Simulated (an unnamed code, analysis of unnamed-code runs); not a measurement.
# Se_S under the (001) surface of InS: energy against depth

Question: does neutral Se_S prefer the (001) surface of InS or the inside, and by how much? The same defect is put at one site in each of several layers from the top towards the middle of one slab. Model: a cell of 48 host atoms with 1 S taken out and 1 Se put in.

Main program and level: unnamed code; plane-wave PAW DFT, PBE and LDA; a slab with vacuum, neutral defects.

This is a report of a sequence of runs, with most program output left out.

## 1. The structure

The cell holds 48 atoms: 24 In, 23 S and 1 Se. Its edges and angles: a = 11.865 Å, b = 9.414 Å, c = 21.000 Å, α = 90.0°, β = 90.0°, γ = 90.0°. It derives from InS (space group Pnnm), repeated 3×2×1. Vacuum lies along c. Nearest the centre at fractional (0.501, 0.685, 0.688): Se29 at 0.00 Å, In27 at 2.57 Å, In11 at 2.58 Å, In25 at 2.75 Å, S21 at 3.62 Å, S15 at 3.80 Å, S31 at 3.80 Å, S23 at 3.83 Å.

Structure file:

```xyz
48
Lattice="11.8648 0.0000 0.0000 0.0000 9.4139 0.0000 0.0000 0.0000 21.0000" Properties=species:S:1:pos:R:3
In    1.9752    3.0889   11.6714
In    1.9683    1.6093    9.3063
In    3.9545    0.5811   15.0866
In    3.9517    4.1307    5.8956
S     1.9693    2.8340   14.2467
S     1.9490    1.8671    6.7317
S     3.9528    4.7283   11.6555
S     3.9469   -0.0306    9.3217
In    1.9863    7.5458   11.9226
In    1.9940    6.5734    9.0535
In    3.9608    4.8285   14.1515
In    3.9671    9.2863    6.8243
S     1.9839    6.4512   14.4480
S     1.9926    7.6633    6.5288
S     3.9638    9.0708   12.5298
S     3.9714    5.0476    8.4511
In    5.9304    3.0894   11.6723
In    5.9244    1.6078    9.3087
In    7.9102    0.5778   15.0863
In    7.9014    4.1196    5.8945
S     5.9241    2.8359   14.2482
S     5.9068    1.8674    6.7351
S     7.9078    4.7292   11.6562
S     7.9021   -0.0325    9.3229
In    5.9411    7.5458   11.9217
In    5.9507    6.5736    9.0534
In    7.9153    4.8307   14.1519
In    7.9208    9.2886    6.8254
Se    5.9387    6.4528   14.4472
S     5.9473    7.6644    6.5278
S     7.9172    9.0732   12.5280
S     7.9269    5.0486    8.4495
In    9.8850    3.0892   11.6732
In    9.8775    1.6082    9.3089
In   11.8644    0.5793   15.0869
In   11.8528    4.1161    5.8950
S     9.8791    2.8373   14.2497
S     9.8583    1.8709    6.7375
S    11.8634    4.7283   11.6558
S    11.8571   -0.0301    9.3221
In    9.8960    7.5473   11.9232
In    9.9055    6.5728    9.0547
In   11.8698    4.8293   14.1516
In   11.8778    9.2858    6.8249
S     9.8938    6.4540   14.4466
S     9.9017    7.6672    6.5270
S    11.8743    9.0727   12.5290
S    11.8811    5.0470    8.4490
```

The cell's shortest repeat is 9.4 Å.

## 2. The clean slab

The slab is cut stoichiometric, symmetric and without a dipole, at the in-plane lattice of the database's bulk structure, and all its atoms relax. Miller indices refer to pymatgen's conventional standard cell, whose axes can be ordered otherwise than in the space-group symbol.

slab/input.yaml reads:

```yaml
crystal:
  lattice:
    - [3.954932, 0.0, 0.0]
    - [0.0, 4.706971, 0.0]
    - [0.0, 0.0, 21.0]
  atoms:
    - { symbol: In, position: [0.5, 0.6257491, 0.5605307] }
    - { symbol: In, position: [0.5, 0.3742509, 0.4394693] }
    - { symbol: In, position: [1.0, 0.1257491, 0.6930681] }
    - { symbol: In, position: [1.0, 0.8742509, 0.3069319] }
    - { symbol: S, position: [0.5, 0.4612906, 0.674994] }
    - { symbol: S, position: [0.5, 0.5387094, 0.325006] }
    - { symbol: S, position: [1.0, 0.9612906, 0.5786048] }
    - { symbol: S, position: [1.0, 0.0387094, 0.4213952] }
basis:
  ecutwfc: 420
  xc_grid: 2
hamiltonian:
  xc: pbe
kpoints:
  mp_grid: { grid: [3, 2, 1] }
scf:
  occupations: { method: fermi_dirac, width: 0.01 }
  max_iter: 80
relax:
  f_tol: 0.01
  max_steps: 100
  random_displacement: { amplitude: 0.03, seed: 4299 }
output:
  forces: true
  eigenvalues: true
```

Command:

```bash
$ dft run input.yaml --threads 8 --pin off --max-ram 18841MiB --backend cpu --events-out ev --progress --plain --runs-dir out
```

Wall time 11 s (8 threads of Intel Xeon at 2.80GHz (Skylake/Cascade Lake), shared host); peak memory 0.73 GiB; 47 s of CPU time.

The steps of the relaxation:

```csv
step,energy less that of the first step (eV),largest force component (eV/Å)
1,0.0000,0.9909
2,-0.3897,0.3135
3,-0.4308,0.3095
4,-0.4578,0.1219
5,-0.4606,0.0254
6,-0.4609,0.0076
```

The atoms that moved most (Å, from the sites as typed, ahead of the random displacement, the mean shift of all atoms taken out):

```csv
atom,dx,dy,dz,length
S5,-0.001,0.212,0.183,0.280
S6,0.000,-0.211,-0.183,0.280
S7,0.000,0.116,-0.218,0.247
S8,0.000,-0.116,0.218,0.247
In3,0.000,-0.014,-0.131,0.132
In4,0.000,0.014,0.131,0.132
In1,0.000,-0.010,0.050,0.051
In2,0.001,0.010,-0.050,0.051
```

With the common shift taken out, atoms move by up to 0.28 Å from the bulk-cut sites, and by up to 0.22 Å along the normal.

On a dense mesh the slab's energy differs by 15 meV an atom, so the supercells take one more k-point along each vector.

## 3. Does the supercell reconstruct?

The clean supercell is relaxed from displaced atoms, since a reconstruction that only the larger cell allows would otherwise be counted to the defect.

pristine.relax/input.yaml reads:

```yaml
crystal:
  lattice:
    - [11.864796, 0.0, 0.0]
    - [0.0, 9.413942, 0.0]
    - [0.0, 0.0, 21.0]
  atoms:
    - { symbol: In, position: [0.16677343, 0.31156636, 0.56241411] }
    - { symbol: In, position: [0.16687082, 0.18792161, 0.43659481] }
    - { symbol: In, position: [0.33342975, 0.06115389, 0.68633089] }
    - { symbol: In, position: [0.33349761, 0.43838943, 0.31265382] }
[... 38 atom lines left out ...]
    - { symbol: In, position: [1.00009642, 0.56115389, 0.68633089] }
    - { symbol: In, position: [1.00016427, 0.93838943, 0.31265382] }
    - { symbol: S, position: [0.83340959, 0.75287923, 0.68319375] }
    - { symbol: S, position: [0.8334993, 0.7466493, 0.31578862] }
    - { symbol: S, position: [1.00012184, 0.99267739, 0.56769476] }
    - { symbol: S, position: [1.00013983, 0.5068038, 0.43127765] }
basis:
  ecutwfc: 420
  xc_grid: 2
hamiltonian:
  xc: pbe
kpoints:
  mp_grid: { grid: [2, 2, 1] }
scf:
  occupations: { method: fermi_dirac, width: 0.01 }
  max_iter: 100
output:
  forces: true
relax:
  f_tol: 0.015
  max_steps: 80
  random_displacement: { amplitude: 0.05, seed: 4308 }
```

Run time: 4.1 min. Hardware: 8 threads; peak memory 11 GiB.

Atoms end at most 0.67 Å from the small cell's positions: the larger cell lets the slab distort, and the defects are built on the new structure.

## 4. The defect, layer by layer

Each layer's defect is relaxed from random displacements. Layer 1 is shown in full.

layer1_M0.relax/input.yaml reads:

```yaml
crystal:
  lattice:
    - [11.864796, 0.0, 0.0]
    - [0.0, 9.413942, 0.0]
    - [0.0, 0.0, 21.0]
  atoms:
    - { symbol: In, position: [0.16647209, 0.32811807, 0.55578272] }
    - { symbol: In, position: [0.16589302, 0.1709504, 0.44315927] }
    - { symbol: In, position: [0.33329391, 0.06172276, 0.71840776] }
    - { symbol: In, position: [0.33305918, 0.43879004, 0.28074121] }
    - { symbol: S, position: [0.16597858, 0.30104061, 0.6784147] }
    - { symbol: S, position: [0.16427152, 0.19833507, 0.32055869] }
    - { symbol: S, position: [0.33315551, 0.50226798, 0.55502609] }
    - { symbol: S, position: [0.33265439, -0.00324719, 0.44389067] }
[... 36 atom lines left out ...]
    - { symbol: S, position: [0.8338815, 0.68557982, 0.68793518] }
    - { symbol: S, position: [0.8345486, 0.81445602, 0.31080969] }
    - { symbol: S, position: [1.00080293, 0.96375216, 0.5966208] }
    - { symbol: S, position: [1.00137623, 0.53611642, 0.40233456] }
basis:
  ecutwfc: 420
  xc_grid: 2
hamiltonian:
  xc: pbe
kpoints:
  mp_grid: { grid: [2, 2, 1] }
scf:
  occupations: { method: fermi_dirac, width: 0.01 }
  max_iter: 80
output:
  forces: true
relax:
  f_tol: 0.03
  max_steps: 90
  random_displacement: { amplitude: 0.05, seed: 4300 }
```

Run time: 1.7 min. Hardware: 8 threads; peak memory 12 GiB; 13 min of CPU time.

Relaxation path:

```csv
step,energy less that of the first step (eV),largest force component (eV/Å)
1,0.0000,0.9423
2,-0.3129,0.4342
3,-0.2549,0.3305
4,-0.3312,0.3254
5,-0.3657,0.2134
6,-0.3827,0.0355
7,-0.3847,0.0178
```

Relaxation step 3 was tried and not accepted.

The atoms that moved most (Å, from the sites as typed, ahead of the random displacement, the mean shift of all atoms taken out):

```csv
atom,dx,dy,dz,length
Se29,-0.003,0.029,0.173,0.176
In35,0.002,-0.104,-0.001,0.104
S21,0.006,-0.082,-0.026,0.086
In11,-0.061,-0.041,0.030,0.079
In27,0.057,-0.038,0.029,0.075
S47,-0.005,0.037,-0.030,0.048
S13,-0.029,0.027,-0.022,0.045
S45,0.024,0.027,-0.023,0.042
```

Neighbours of Se29 at the end:

```csv
atom,distance (Å)
In27,2.683
In11,2.684
In25,2.932
S21,3.749
S15,3.885
S31,3.886
S23,3.950
S7,3.952
S13,3.986
S45,3.987
```

All relaxations:

```csv
layer,depth (Å),moment (μB),outcome,structures computed,largest displacement from the input (Å),time
1,0.64,0,converged,7,0.18,1.7 min
2,3.43,0,converged,5,0.10,79 s
```

The relaxation ends 8.0 meV an atom lower than the displaced start, with a largest force component of 0.018 eV/Å.

## 5. Energies and states

Single points on the relaxed structures give the energies, all at one sampling, and show where the defect's states lie.

layer1_M0.point.pbe/input.yaml reads:

```yaml
crystal:
  lattice:
    - [11.864796, 0.0, 0.0]
    - [0.0, 9.413942, 0.0]
    - [0.0, 0.0, 21.0]
  atoms:
    - { symbol: In, position: [0.16775596, 0.32756894, 0.55568566] }
    - { symbol: In, position: [0.16751713, 0.17067622, 0.44289972] }
[... 8 atom lines left out ...]
    - { symbol: In, position: [0.32911341, 0.5082621, 0.67530079] }
[... 3 atom lines left out ...]
    - { symbol: S, position: [0.33375323, 0.96448688, 0.59619752] }
[... 5 atom lines left out ...]
    - { symbol: S, position: [0.50021597, 0.29221142, 0.67720838] }
[... 3 atom lines left out ...]
    - { symbol: In, position: [0.50068123, 0.80345634, 0.56648175] }
[... 1 atom line left out ...]
    - { symbol: In, position: [0.67235882, 0.50873462, 0.67526711] }
[... 1 atom line left out ...]
    - { symbol: Se, position: [0.5006859, 0.68822168, 0.6961841] }
[... 18 atom lines left out ...]
    - { symbol: S, position: [1.0006678, 0.53616377, 0.40183533] }
basis:
  ecutwfc: 420
  xc_grid: 2
hamiltonian:
  xc: pbe
kpoints:
  mp_grid: { grid: [2, 2, 1] }
scf:
  occupations: { method: fermi_dirac, width: 0.01 }
  max_iter: 80
output:
  forces: true
  eigenvalues: true
  eigenstates: { localisation: true }
  populations: true
checkpoint:
  write: "../layer1_M0.point.pbe.run"
  compress: false
  write_wavefunctions: false
  write_every: 100000
```

Run time: 31 s. Hardware: 8 threads; peak memory 12 GiB; 3.9 min of CPU time.

States next to the filling edge at the first k-point, on the run's own zero (eigenstates.tsv). The participation number counts the atoms that a state is spread over, of 48; bands count from 0.

```csv
spin,band,energy (eV),occupation,participation,largest share on,share
both,227,0.752,2.00,16.9,S47,0.16
both,228,0.800,2.00,14.8,S16,0.14
both,229,0.802,2.00,21.0,S31,0.09
both,230,0.893,2.00,13.8,S48,0.18
both,231,0.920,2.00,14.1,S31,0.13
both,232,1.199,2.00,29.4,S40,0.05
both,233,2.019,0.00,43.2,In25,0.03
both,234,2.452,0.00,31.0,In44,0.06
both,235,2.471,0.00,29.8,In36,0.06
both,236,2.609,0.00,23.9,In12,0.09
both,237,2.642,0.00,15.6,In44,0.16
```

Under PBE, periodic cell with vacuum at the first k-point of a 2×2×1 Γ-centred mesh, the highest filled state is spread over 29 of 48 atoms, and the lowest empty one, 0.82 eV above it, is spread over 43 of 48 atoms.

Löwdin populations of the atoms near the centre, and their excess over far atoms of the same element, which can also hold differences between inequivalent host sites (the log counts sites from 0):

```csv
atom,distance from the centre (Å),electrons,excess
Se29,0.17,16.229,-
In11,2.64,12.493,-0.144
In27,2.64,12.493,-0.144
In25,2.78,12.685,0.049
S21,3.71,6.323,0.004
S15,3.81,6.337,0.018
S23,3.81,6.290,-0.029
S7,3.81,6.290,-0.029
```

Against the clean slab and S (S12 rings, Pnnm; not the stable S8 form) and Se (trigonal (grey) selenium):

```csv
layer,depth (Å),total moment (μB),formation energy (eV),against the deepest layer (eV)
1,0.64,0,-0.05,-0.30
2,3.43,0,0.25,0.00
```

## 6. The same structures under LDA

LDA on the same structures tests whether the order of the layers belongs to the functional.

layer1_M0.point.lda/input.yaml, as its differences from layer1_M0.point.pbe/input.yaml of step 5:

```diff
@@ -26,3 +26,3 @@
 hamiltonian:
-  xc: pbe
+  xc: lda
 kpoints:
@@ -38,3 +38,3 @@
 checkpoint:
-  write: "../layer1_M0.point.pbe.run"
+  write: "../layer1_M0.point.lda.run"
   compress: false
```

It took 33 s on 8 threads; peak memory 12 GiB.

Against the clean slab and S (S12 rings, Pnnm; not the stable S8 form) and Se (trigonal (grey) selenium):

```csv
layer,depth (Å),total moment (μB),formation energy (eV),against the deepest layer (eV)
1,0.64,0,0.03,-0.28
2,3.43,0,0.30,0.00
```

The highest layer obtained now stands −0.28 eV from the deepest, against −0.30 eV before.

## 7. Summary of results

| Quantity | Value |
| --- | --- |
| highest less deepest of the layers obtained (PBE) | -0.30 eV |
| layer of the lowest energy (PBE) | 1 |
| highest less deepest of the layers obtained (LDA) | -0.28 eV |
| layer of the lowest energy (LDA) | 1 |

Under PBE Se_S is 0.30 eV lower in layer 1 than in layer 2, 3.4 Å down, so it segregates to the surface. At 600 K the Boltzmann factor between the best layer and the deepest is about 337 a site, entropy of vibration left out. The functionals give the same layer as lowest. The clean slab's gap at this sampling is 0.80 eV. Limits: neutral states alone; one site a layer, which need not be the same crystallographic site in every layer, at most four layers; one defect on one side of the slab, 9.4 Å from its images and with no dipole correction; the deepest layer of so thin a slab is not yet bulk, and the thickness was not varied; the in-plane lattice is the database's, not relaxed here; no adsorbates, no temperature.

[Logs are printed without paths, hosts, clocks, repeated set-up lines and the standing remarks that a program may print on its own settings, such as how far it seeks lower states.]

[Hosts, paths, dates, database ids (printed as entryN), source tags and the programs' standing remarks are cut or masked in the printed files.]

[Maps of the electrostatic potential energy from the unnamed code leave out the sawtooth potential of an applied field or a dipole correction, so their vacuum need not be flat.]
